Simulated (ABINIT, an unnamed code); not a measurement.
# MgO (Fm-3m): Bethe-Salpeter spectra with ABINIT, part 3 of 3

Aim: follow the lowest exciton of MgO (Fm-3m) as the mesh is refined.

ABINIT 10.8.3.22 (patched build) and the unnamed code; PBE and many-body steps on it, plane waves. Known limits of the many-body steps: not at the basis limit; coarse k mesh; bindings not settled in the k mesh.

So far. Step 13 (Empty states on the mesh, 8×8×8 mesh, 22 bands): On this mesh the gap is 4.981 eV.

## 14. Denser, shifted k mesh (8×8×8)

This step: Bethe-Salpeter equation on PBE with a scissors shift, plane waves, norm-conserving pseudopotentials.

Contents of run.abi:

```
acell 3*1.0 Angstrom
rprim 
  -0.000000000000 2.097001392700 2.097001392700
  2.097001392700 -0.000000000000 2.097001392700
  2.097001392700 2.097001392700 -0.000000000000
ntypat 2
znucl 12 8
natom 2
typat 1 2
xred 
  0.000000000000 0.000000000000 0.000000000000
  0.500000000000 0.500000000000 0.500000000000
pp_dirpath "pseudos"
pseudos "Mg.upf, O.upf"
ecut 38
ngkpt 8 8 8
nshiftk 1
shiftk 0.11 0.21 0.31
kptopt 3
chksymbreak 0
istwfk *1
occopt 1
irdwfk 1
optdriver 99
bs_calctype 1
mbpt_sciss 2.147 eV
bs_loband 6
nband 10
bs_exchange_term 1
bs_coulomb_term 21
bs_coupling 0
bs_algorithm 2
bs_freq_mesh 0 13 0.1 eV
zcut 0.15 eV
ecuteps 3
ecutwfn 19
inclvkb 2
mdf_epsinf 3.19
irdden 1
bs_haydock_niter 300
bs_haydock_tol -0.02 0
indata_prefix "in"
outdata_prefix "out"
tmpdata_prefix "tmp"
```

Launch:

```bash
$ abinit run.abi > log
```

Numbers of over 12 decimals in the logs are rounded to 6 here.

Output:

```text
.Version 10.8.3.22 of ABINIT. v10.8.2 released Aug 2026.

 Symmetries : space group Fm -3 m (#225); Bravais cF (face-center cubic)
[... echo of the input left out ...]
== DATASET  1 ==================================================================
-   mpi_nproc: 1, omp_nthreads: -1 (-1 if OMP is not activated)

--- !DatasetInfo
iteration_state: {dtset: 1, }
dimensions: {natom: 2, nkpt: 512, mband: 10, nsppol: 1, nspinor: 1, nspden: 1, mpw: 531, }
cutoff_energies: {ecut:  19.0, pawecutdg:  -1.0, }
[...]
0.1000   2.5687   0.0006   2.2838   0.0003   2.6333   0.0006
   0.2000   2.5693   0.0011   2.2841   0.0006   2.6339   0.0012
[...]
0.8000   2.5805   0.0046   2.2897   0.0023   2.6463   0.0050
   0.9000   2.5837   0.0051   2.2913   0.0026   2.6498   0.0057

== END DATASET(S) ==============================================================
================================================================================

 -outvars: echo values of variables after computation  --------
           etotal      0.0000000000E+00
            nband          10
             nkpt         512
          spgroup         225
 [... the other variables as echoed above ...]

 Calculation completed.
```

Numbers from this step:

| Item | Value |
| --- | --- |
| direct gap of the transition levels | 7.128 eV |
| transitions in the window | 3072 |
| Coulomb term of one mesh cell | 0.6066 eV |

The ε₂ has structure finer than the step of the table below, so its rows give means over 0.5 eV, whole bins alone (the curve runs from 0 to 13 eV). Peaks (eV: height): BSE 6.50: 3.30, 7.00: 4.54, 8.60: 3.76, 9.70: 4.68, 11.90: 6.26; no electron-hole interaction 11.60: 3.68; Kohn-Sham, no shift 9.50: 3.65, 11.00: 5.27.

Mean over the three Cartesian directions of q; broadening 0.15 eV; transition window only. Limits: finite bands, cutoff and mesh; exciton not shown settled in the k mesh. Table of ε₂ by photon energy; means over each step:

```csv
photon energy (eV),BSE,no electron-hole interaction,"Kohn-Sham, no shift"
0.5,0.00310,0.00140,0.00282
1.0,0.00634,0.00290,0.00579
1.5,0.00989,0.00442,0.00903
2.0,0.0140,0.00609,0.0129
2.5,0.0189,0.00792,0.0176
3.0,0.0251,0.0101,0.0238
3.5,0.0334,0.0126,0.0332
4.0,0.0454,0.0157,0.0502
4.5,0.0642,0.0196,0.107
5.0,0.0982,0.0250,0.378
5.5,0.179,0.0328,0.564
6.0,0.577,0.0464,1.06
6.5,2.39,0.0813,0.977
7.0,3.41,0.317,1.11
7.5,2.71,0.440,1.71
8.0,2.46,0.960,1.73
8.5,3.54,1.05,2.54
9.0,3.15,0.992,3.20
9.5,3.72,1.57,3.40
10.0,2.87,1.77,2.72
10.5,2.04,2.15,3.46
11.0,1.90,3.07,4.73
11.5,3.18,3.50,4.02
12.0,4.70,2.84,4.07
12.5,2.26,3.08,3.03
```

## 15. Negative scissors

run.abi, as its differences from that of step 14:

```diff
@@ -15,6 +15,6 @@
 ecut 38
-ngkpt 8 8 8
+ngkpt 4 4 4
 nshiftk 1
-shiftk 0.11 0.21 0.31
-kptopt 3
+shiftk 0 0 0
+kptopt 1
 chksymbreak 0
@@ -25,3 +25,3 @@
 bs_calctype 1
-mbpt_sciss 2.147 eV
+mbpt_sciss -3.0 eV
 bs_loband 6
@@ -29,14 +29,11 @@
 bs_exchange_term 1
-bs_coulomb_term 21
+bs_coulomb_term 11
 bs_coupling 0
-bs_algorithm 2
-bs_freq_mesh 0 13 0.1 eV
+bs_algorithm 1
+bs_freq_mesh 0 5 0.05 eV
 zcut 0.15 eV
-ecuteps 3
+ecuteps 4
 ecutwfn 19
 inclvkb 2
-mdf_epsinf 3.19
-irdden 1
-bs_haydock_niter 300
-bs_haydock_tol -0.02 0
+irdscr 1
 indata_prefix "in"
```

Launch:

```bash
$ abinit run.abi > log
```

Output:

```text
.Version 10.8.3.22 of ABINIT. v10.8.2 released Aug 2026.

 Symmetries : space group Fm -3 m (#225); Bravais cF (face-center cubic)
[... echo of the input left out ...]
== DATASET  1 ==================================================================
-   mpi_nproc: 1, omp_nthreads: -1 (-1 if OMP is not activated)

--- !DatasetInfo
iteration_state: {dtset: 1, }
dimensions: {natom: 2, nkpt: 8, mband: 10, nsppol: 1, nspinor: 1, nspden: 1, mpw: 531, }
cutoff_energies: {ecut:  19.0, pawecutdg:  -1.0, }
electrons: {nelect:   1.60000000E+01, charge:   0.00000000E+00, occopt:   1.00000000E+00, tsmear:   1.00000000E-02, }

 Exciton: Calculation of dielectric properties by solving the Bethe-Salpeter equation
 in frequency domain and reciprocal space on a transitions basis set.
 Based on a program developed by L. Reining, V. Olevano, F. Sottile,
 S. Albrecht, and G. Onida. Incorporated in ABINIT by M. Giantomassi.

.Using double precision arithmetic ; gwpc =  8

[... cell and pseudopotentials left out ...]
--------------------------------------------------------------------------------

 ==== K-mesh for the wavefunctions ====
 Number of points in the irreducible wedge :     8
[... list of points left out ...]
 Together with 48 symmetry operations and time-reversal symmetry
 yields    64 points in the full Brillouin Zone.

 ==== Q-mesh for the screening function ====
 Number of points in the irreducible wedge :     8
[... list of points left out ...]
 Together with 48 symmetry operations and time-reversal symmetry
 yields    64 points in the full Brillouin Zone.

 vcoul_init : cutoff-mode = AUXILIARY_FUNCTION
 q-points for optical limit:   1
     1)      0.000010    0.000020    0.000030
 setmesh: FFT mesh size selected  =    15x   15x   15
[...]
q = (  0.630693  0.630693  0.000000) [r.l.u.]
 Number of electrons calculated from density =   15.9471; Expected =   16.0000
 average of density, n =  0.128132
 r_s =    1.2305
 omega_plasma =   34.5291 [eV]

. Writing resonant excitonic Hamiltonian on file out_BSR; file size=   0.00 [Gb].
 Direct diagonalization of the resonant excitonic Hamiltonian, Matrix size= 384
. Using LAPACK sequential version.
 Excitonic eigenvalues in eV up to n=   32
   0.66791   0.66884   0.66926   3.02810   3.04347   3.04865   3.34403   3.34448
   3.34513   3.34733   3.35150   3.43123   3.43703   3.43759   3.45535   3.45547
   3.46208   3.46264   3.46359   4.43795   4.44452   4.44608   4.48030   4.48861
   4.48888   4.49087   4.49154   4.72620   4.72687   4.72747   4.73567   4.73678

 First excitonic eigenvalue=    0.67 [eV]
 Last  excitonic eigenvalue=   14.71 [eV]

 GW  direct gap       1.89  0.00 [eV]
 EXC direct gap       0.67  0.00 [eV]
 EXC binding energy   1.23  0.00 [eV]

 Excitonic eigenvalues up to the GW energy gap [eV]
  1 (  0.67  0.00)
  2 (  0.67  0.00)
  3 (  0.67  0.00)

 Macroscopic dielectric function:
 omega [eV] <KS_RPA_nlf>  <GW_RPA_nlf>  <BSE>
   0.0000   2.7536   0.0000   3.7958   0.0000   6.9220   0.0000
   0.0500   2.7537   0.0004   3.7964   0.0033   6.9348   0.0950
   0.1000   2.7538   0.0008   3.7980   0.0066   6.9737   0.1954
[...]
0.4000   2.7577   0.0031   3.8314   0.0282   7.8631   1.4810
   0.4500   2.7588   0.0035   3.8413   0.0324   8.1049   2.0445

 Writing KS-RPA macroscopic dielectric function without local fields to file: out_RPA_NLF_MDF
 Writing GW-RPA macroscopic dielectric function without local fields to file: out_GW_NLF_MDF
 Writing EXC Macroscopic dielectric function to file: out_EXC_MDF

== END DATASET(S) ==============================================================
================================================================================

 -outvars: echo values of variables after computation  --------
           etotal      0.0000000000E+00
            nband          10
             nkpt           8
          spgroup         225
 [... the other variables as echoed above ...]

 Calculation completed.
```

The run ended normally, though the input holds a fault or crude settings.

The fault put into this input: negative scissors.

## 16. The runs together

```csv
run,mesh,transitions,broadening (eV),direct gap (eV),lowest state (eV),binding (eV),mesh cell's term (eV),tallest peak (eV),height
excitons,4×4×4,384,0.15,7.042,5.815,1.227,1.219,8.20,15.1
triplet (no exchange term),4×4×4,384,0.15,7.042,5.759,1.283,1.219,-,-
beyond Tamm-Dancoff,4×4×4,384,0.15,7.042,5.810,1.232,1.219,8.20,15.0
RPA with local fields (no direct term),4×4×4,384,0.15,7.042,-,-,-,-,-
model screening,4×4×4,384,0.15,7.042,-,-,1.213,8.20,14.8
"denser, shifted k mesh (6×6×6)",6×6×6,1296,0.15,7.193,-,-,0.809,11.90,5.43
"denser, shifted k mesh (8×8×8)",8×8×8,3072,0.15,7.128,-,-,0.607,11.90,6.26
```

## 17. Results

```json
{"excitons": "lowest state 5.815 eV (not settled in the k mesh)", "triplet (no exchange term)": "lowest state 5.759 eV (not settled in the k mesh)", "beyond Tamm-Dancoff": "lowest state 5.810 eV (not settled in the k mesh)", "RPA with local fields (no direct term)": "-", "model screening": "tallest peak 8.2 eV", "denser, shifted k mesh (6×6×6)": "tallest peak 11.9 eV", "denser, shifted k mesh (8×8×8)": "tallest peak 11.9 eV"}
```

**Reading.** On the 4×4×4 mesh the lowest exciton lies at 5.815 eV, 1.227 eV below the direct gap; one cell of the mesh carries a screened Coulomb term of 1.22 eV, so this binding is not shown settled. Triplet (no exchange term), against «excitons (4×4×4)»: the lowest state moves by −0.056 eV (keys changed: bs_exchange_term and bs_freq_mesh). Triplets are dark. Beyond Tamm-Dancoff, against «excitons (4×4×4)»: the lowest state stays within 0.01 eV (keys changed: bs_coupling and bs_freq_mesh). RPA with local fields (no direct term), against «excitons (4×4×4)»: the curve's highest value lies at the end of the range, so no peak is compared. Model screening, against «excitons (4×4×4)»: the tallest peak stays (keys changed: bs_coulomb_term, bs_algorithm, irdscr, mdf_epsinf, irdden, bs_haydock_niter and bs_haydock_tol). Denser, shifted k mesh (6×6×6), against «model screening (4×4×4)»: the tallest peak goes from 8.20 eV to 11.90 eV (keys changed: ngkpt, shiftk, kptopt and ecuteps). Denser, shifted k mesh (8×8×8), against «denser, shifted k mesh (6×6×6)»: the tallest peak stays (keys changed: ngkpt). For «beyond Tamm-Dancoff» the program prints the energy to 0.01 eV alone, so further digits and smaller shifts mean nothing. A rigid shift treats all transitions alike. In the G0W0 table the openings from the upper filled bands to the empty bands at the same k run from +2.15 to +2.49 eV (median +2.49), where the shift is +2.15 eV, so peaks stand off by such differences. Lines within a few meV of each other can be one level split by numerical noise, or distinct levels. Screening is static and electronic alone, and only transitions inside the band window count. The 4×4×4 mesh is coarse for this cell, which bears on the long-range parts of exchange and screening.

[Paths, hosts, dates, memory and timing lines, banners, echoed tables and standing remarks are left out of the program output.]

[Logs are printed without paths, hosts, clocks, repeated set-up lines and the standing remarks that a program may print on its own settings, such as how far it seeks lower states.]

[Runs of the session that timed out or met a known fault of the program may be left out.]

[Hosts, paths, dates, database ids (printed as entryN), source tags and the programs' standing remarks are cut or masked in the printed files.]

[G0W0 gaps are taken among the corrected bands and points alone; a level outside them can change the order at an edge.]

[Where the unnamed code stands beside ABINIT at settings called matched, ABINIT's density can come from a denser mesh and the files from another edition; pairs whose starting gaps differed by over 0.03 eV were left out, so agreement reads better than it is.]
